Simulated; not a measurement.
# Bands by layer and vacuum level of bilayer TlF, part 2 of 2

Aim: the bands that angle-resolved photoemission would see on bilayer TlF, and the vacuum level.

DFT, PBE, plane-wave PAW, default files, scalar-relativistic (the session's first sound run).

So far, gap on the k-mesh (eV): step 3 (relaxation) 3.64; step 4 (bands by layer) 3.64.

**5. With spin–orbit coupling**

This step: DFT, PBE, plane-wave PAW, default files, with spin-orbit coupling.

Spin–orbit coupling splits and shifts levels of heavy atoms, so the bands are solved again with spinors.

input.yaml

```yaml
crystal:
  lattice:
    - [3.804, 0.0, 0.0]
    - [0.0, 3.804, 0.0]
    - [0.0, 0.0, 18.06]
  atoms:
    - { symbol: Tl, position: [0.0, 0.0, 0.5872214424] }
    - { symbol: F, position: [0.5, 0.5, 0.5498811811] }
    - { symbol: Tl, position: [0.5, 0.5, 0.4127785576] }
    - { symbol: F, position: [0.0, 0.0, 0.4501188189] }
kpoints:
  mp_grid: { grid: [8, 8, 1] }
  band_path:
    path: [[0.5, 0.5, 0.0], [0.0, 0.0, 0.0], [0.5, 0.0, 0.0], [0.5, 0.5, 0.0]]
    npoints: 20
scf:
  occupations: { method: fermi_dirac, width: 0.02 }
  n_extra_bands: 16
hamiltonian:
  xc: pbe
  pseudopotentials: { kind: paw_fr }
output:
  forces: true
  write_potential: true
  volumetric_format: []
  fatbands: true
magnetization:
  noncollinear: true
  spin_orbit: true
```

Run with:

```bash
$ dft run input.yaml --threads 2 --pin off --max-ram 4096MiB --backend cpu --events-out ev --progress --plain --runs-dir out
```

The job ended after 4.8 min (2 threads of AMD EPYC 7571, shared host; peak memory 1.3 GiB).

This step gave:

```
free energy                                                         : -24577.6874 eV
Fermi energy                                                        : -0.5592 eV
gap on the k-mesh                                                   : 3.475 eV
gap on the path                                                     : 3.466 eV
least direct gap on the path                                        : 3.469 eV
valence top on path                                                 : 0.0092 eV
ionisation potential, upper face                                    : 5.758 eV
upper vacuum level less the lowest empty level (Kohn–Sham affinity) : 2.283 eV
ionisation potential, lower face                                    : 5.758 eV
```

Electronic bands along the path, in eV, zero at the valence-band maximum; v1 is the highest filled band, c1 the lowest empty one:

| point | v4 | v3 | v2 | v1 |
| --- | --- | --- | --- | --- |
| M | -0.53 | -0.53 | -0.53 | -0.53 |
| halfway | -0.63 | -0.63 | -0.13 | -0.13 |
| Γ | -1.63 | -1.63 | -0.44 | -0.44 |
| halfway | -0.91 | -0.91 | -0.31 | -0.31 |
| X | 0.00 | 0.00 | 0.00 | 0.00 |
| halfway | -0.23 | -0.23 | -0.19 | -0.19 |
| M | -0.53 | -0.53 | -0.53 | -0.53 |

Side by side:

| quantity | this run | base run | difference |
| --- | --- | --- | --- |
| ionisation potential, upper face (eV) | 5.7575 | 5.6991 | 0.0584 |
| upper vacuum level less the lowest empty level (Kohn–Sham affinity) (eV) | 2.2826 | 2.0636 | 0.219 |
| gap on the k-mesh (eV) | 3.4749 | 3.6355 | -0.161 |

The two runs differ clearly in the upper vacuum level less the lowest empty level (Kohn–Sham affinity): 2.28 eV against 2.06 eV.

**6. Before relaxation**

This step: DFT, PBE, plane-wave PAW, default files, scalar-relativistic.

The unrelaxed cell shows how much of the result comes from relaxation.

input.yaml

```yaml
crystal:
  lattice:
    - [3.804, 0.0, 0.0]
    - [0.0, 3.804, 0.0]
    - [0.0, 0.0, 18.06]
  atoms:
    - { symbol: Tl, position: [0.0, 0.0, 0.584717608] }
    - { symbol: F, position: [0.5, 0.5, 0.584717608] }
    - { symbol: Tl, position: [0.5, 0.5, 0.415282392] }
    - { symbol: F, position: [0.0, 0.0, 0.415282392] }
kpoints:
  mp_grid: { grid: [8, 8, 1] }
scf:
  occupations: { method: fermi_dirac, width: 0.02 }
  n_extra_bands: 8
hamiltonian:
  xc: pbe
  pseudopotentials: { kind: paw }
output:
  forces: true
  write_potential: true
  volumetric_format: []
  efg: { contact_densities: true }
  dos:
    projected: true
    de: 0.05
    e_range: [-30, 12]
    method: { smearing: { sigma: 0.12, scheme: gaussian } }
  eigenstates:
    kpoints:
      - [0.5, 0.5, 0.0]
      - [0.475, 0.475, 0.0]
      - [0.45, 0.45, 0.0]
      - [0.425, 0.425, 0.0]
      - [0.4, 0.4, 0.0]
      - [0.375, 0.375, 0.0]
      # [... 40 more points ...]
      - [0.5, 0.42857143, 0.0]
      - [0.5, 0.46428571, 0.0]
    e_range: [-8.0, 6.0]
    unfold:
      supercell_matrix: [[1, 0, 0], [0, 1, 0], [0, 0, 1]]
      layers:
        axis: 3
        edges: [0.193798, 0.457641, 0.542359, 0.542913, 0.806202]
```

The job ended after 22 s (2 threads; peak memory 0.62 GiB; 42 s of CPU time).

Numbers from this step:

```yaml
free_energy: -24506.0291 eV
fermi_energy: -0.2446 eV
gap_on_the_k_mesh: 2.839 eV
share_of_occupied_states_in_no_projected_shell: 0.0018 of the occupied states in the window
ionisation_potential_upper_face: 5.134 eV
upper_vacuum_level_less_the_lowest_empty_level_kohn_sham_affinity: 2.326 eV
ionisation_potential_lower_face: 5.134 eV
gap_on_the_path: 2.808 eV
```

A(k,E), total over k along the path and E. Zero: valence-band maximum.

Ten even steps from '_' (0.0 eV⁻¹) to '@' (7.9 eV⁻¹), each cell a mean:
```
--==--::..__________________________..::::----..______--==--
______::--::::::::..::......::....________________..==______
__________::::..__________________::..__________::--________
________________..::..::::::..::::..::--::..--==..__________
________________________________________::--..______________
____________________________________________________________
____________________________________________________________
____________________________________________________________
____________________________________________________________
______________________________________..--==--..____________
__________::..______________________::::..____--==..________
______--==::::--..______________..::..____________--==______
::--==..________::--..______..::--____________________==--::
--....::----::::::--==--::--------++**##%%##**++--::::....--
====--::::--==++****%%@@@@@@@@**++--::........--****----++==
**========--::..____________________________________--====**
::==--..______________::::..__________________________::==--
____..----::::::::::::______::::..________________::==::____
________..::::::::::::::..::::::::--::::....::==--::________
________________________________......::::::::______________
____________________________________________________________
____________________________________________________________
```
Columns: k along the path (Å⁻¹) from 0 to 2.82; rows upwards: E (eV) from -6.28 to 4.91.

Peaks of A(k,E) at the labelled points: for each region the eleven nearest the zero at most, each over 6 % of that point's highest, and the highest may be left out; weight and spread sum the levels within three half widths or 0.3 eV, so near peaks share levels. Peaks of the spectral function, the first 40 of 53 rows:

| point | weight on | E (eV) | A (1/eV) | weight near the peak | rms spread of levels (eV) |
| --- | --- | --- | --- | --- | --- |
| M | total | -3.26 | 12.9 | 4 | 0.13 |
| M | total | -3 | 13.1 | 4 | 0.13 |
| M | total | -2.7 | 12.94 | 2 | 0 |
| M | total | -1.72 | 12.52 | 2 | 0 |
| M | total | 4.86 | 12.68 | 2 | 0 |
| M | top | -3.26 | 6.096 | 1.921 | 0.13 |
| M | top | -3 | 6.363 | 1.921 | 0.13 |
| M | top | -2.7 | 5.315 | 0.816 | 0 |
| M | top | -1.72 | 5.824 | 0.93 | 0 |
| M | top | 4.86 | 4.723 | 0.745 | 0 |
| M | middle | -3.26 | 0.693 | 0.153 | 0.119 |
| M | middle | -3 | 0.361 | 0.153 | 0.119 |
| M | middle | -2.7 | 2.267 | 0.361 | 0 |
| M | middle | -1.72 | 0.84 | 0.134 | 0 |
| M | middle | 4.86 | 3.193 | 0.503 | 0 |
| Γ | total | -4.52 | 6.271 | 1 | 0 |
| Γ | total | -3.6 | 6.451 | 1 | 0 |
| Γ | total | -2.54 | 21.36 | 5 | 0.052 |
| Γ | total | -2.44 | 16.25 | 5 | 0.052 |
| Γ | total | -1.9 | 6.584 | 1 | 0 |
| Γ | total | 3.06 | 6.339 | 1 | 0 |
| Γ | total | 4 | 6.325 | 1 | 0 |
| Γ | top | -4.52 | 2.227 | 0.355 | 0 |
| Γ | top | -3.6 | 2.897 | 0.449 | 0 |
| Γ | top | -2.54 | 10.25 | 2.418 | 0.052 |
| Γ | top | -2.44 | 7.936 | 2.418 | 0.052 |
| Γ | top | -1.9 | 3.031 | 0.46 | 0 |
| Γ | top | 3.06 | 2.403 | 0.379 | 0 |
| Γ | top | 4 | 2.536 | 0.402 | 0 |
| Γ | middle | -4.52 | 1.787 | 0.287 | 0 |
| Γ | middle | -3.6 | 0.638 | 0.099 | 0 |
| Γ | middle | -2.54 | 0.837 | 0.159 | 0.043 |
| Γ | middle | -1.9 | 0.501 | 0.078 | 0 |
| Γ | middle | 3.06 | 1.415 | 0.224 | 0 |
| Γ | middle | 4 | 0.789 | 0.125 | 0 |
| X | total | -4.84 | 12.44 | 2 | 0 |
| X | total | -2.16 | 13.59 | 4 | 0.094 |
| X | total | -1.98 | 13.36 | 4 | 0.094 |
| X | total | 0 | 12.75 | 2 | 0 |
| X | total | 2.84 | 12.75 | 2 | 0 |

From the valence-band maximum. Table of planar mean, electrostatic potential by z:

| z (Å) | planar mean, electrostatic potential (eV) |
| --- | --- |
| 0 | 5.13 |
| 1 | 5.13 |
| 2 | 5.13 |
| 3 | 5.13 |
| 4 | 5.13 |
| 5 | 5.11 |
| 6 | 4.67 |
| 7 | -4.27 |
| 8 | -4.44 |
| 9 | 3.94 |
| 10 | -3.33 |
| 11 | -5.38 |
| 12 | 4.59 |
| 13 | 5.10 |
| 14 | 5.13 |
| 15 | 5.13 |
| 16 | 5.13 |
| 17 | 5.13 |

Levels are drawn here with a half width of 0.05 eV, so heights of A(k,E) don't compare between steps with other widths.

The two runs compared:

| quantity | this run | base run | difference |
| --- | --- | --- | --- |
| ionisation potential, upper face (eV) | 5.1337 | 5.6991 | -0.565 |
| upper vacuum level less the lowest empty level (Kohn–Sham affinity) (eV) | 2.3257 | 2.0636 | 0.262 |
| gap on the k-mesh (eV) | 2.8389 | 3.6355 | -0.797 |

One result that differs is the gap on the k-mesh, 2.84 eV against 3.64 eV.

**7. Results**

| Item | Value |
| --- | --- |
| ionisation potential | 5.70 eV |
| electron affinity (Kohn–Sham) | 2.06 eV |
| Tl 5d centre of the filled part above −10 eV, from the plotted curve, layer 1 | -8.62 eV |

The valence top of bilayer TlF lies 5.70 eV below the vacuum and the lowest empty level 2.06 eV without spin–orbit coupling (5.76 and 2.28 eV with it). The gap on the path is nearly direct (the least direct gap, at X, is within 0.03 eV). The scalar-relativistic gap is 1.59 eV wider than in the crystal as given, the usual direction, since the bands that disperse along the stacking narrow in few sheets; relaxation of the sheet may add to it. At 1486.7 eV the valence spectrum has its highest listed peak within 13 eV at 8.7 eV (Tl 5d). The shell named is the one with most of the intensity, cross sections included, not always the one with most states there. With spin-orbit coupling on, the ionisation potential moves from 5.70 to 5.76 eV. With the starting positions, the ionisation potential moves from 5.70 to 5.13 eV. The in-plane lattice is the parent's, not this functional's own, and band edges are sensitive to such strain. Where the k-mesh misses a band edge that the path finds, ionisation potential and affinity are moved to the path's edges (step: before relaxation). Semilocal functionals put filled localised shells such as Tl 5d too near the top of the filled states. The affinity uses the Kohn–Sham gap, which is too small, so the true affinity is lower and the true ionisation potential usually higher.

[Logs are printed without paths, hosts, clocks, repeated set-up lines and the standing remarks that a program may print on its own settings, such as how far it seeks lower states.]

[Hosts, paths, dates, database ids (printed as entryN), source tags and the programs' standing remarks are cut or masked in the printed files.]

[Maps of the electrostatic potential energy from the program leave out the sawtooth potential of an applied field or a dipole correction, so their vacuum need not be flat; work functions include it.]
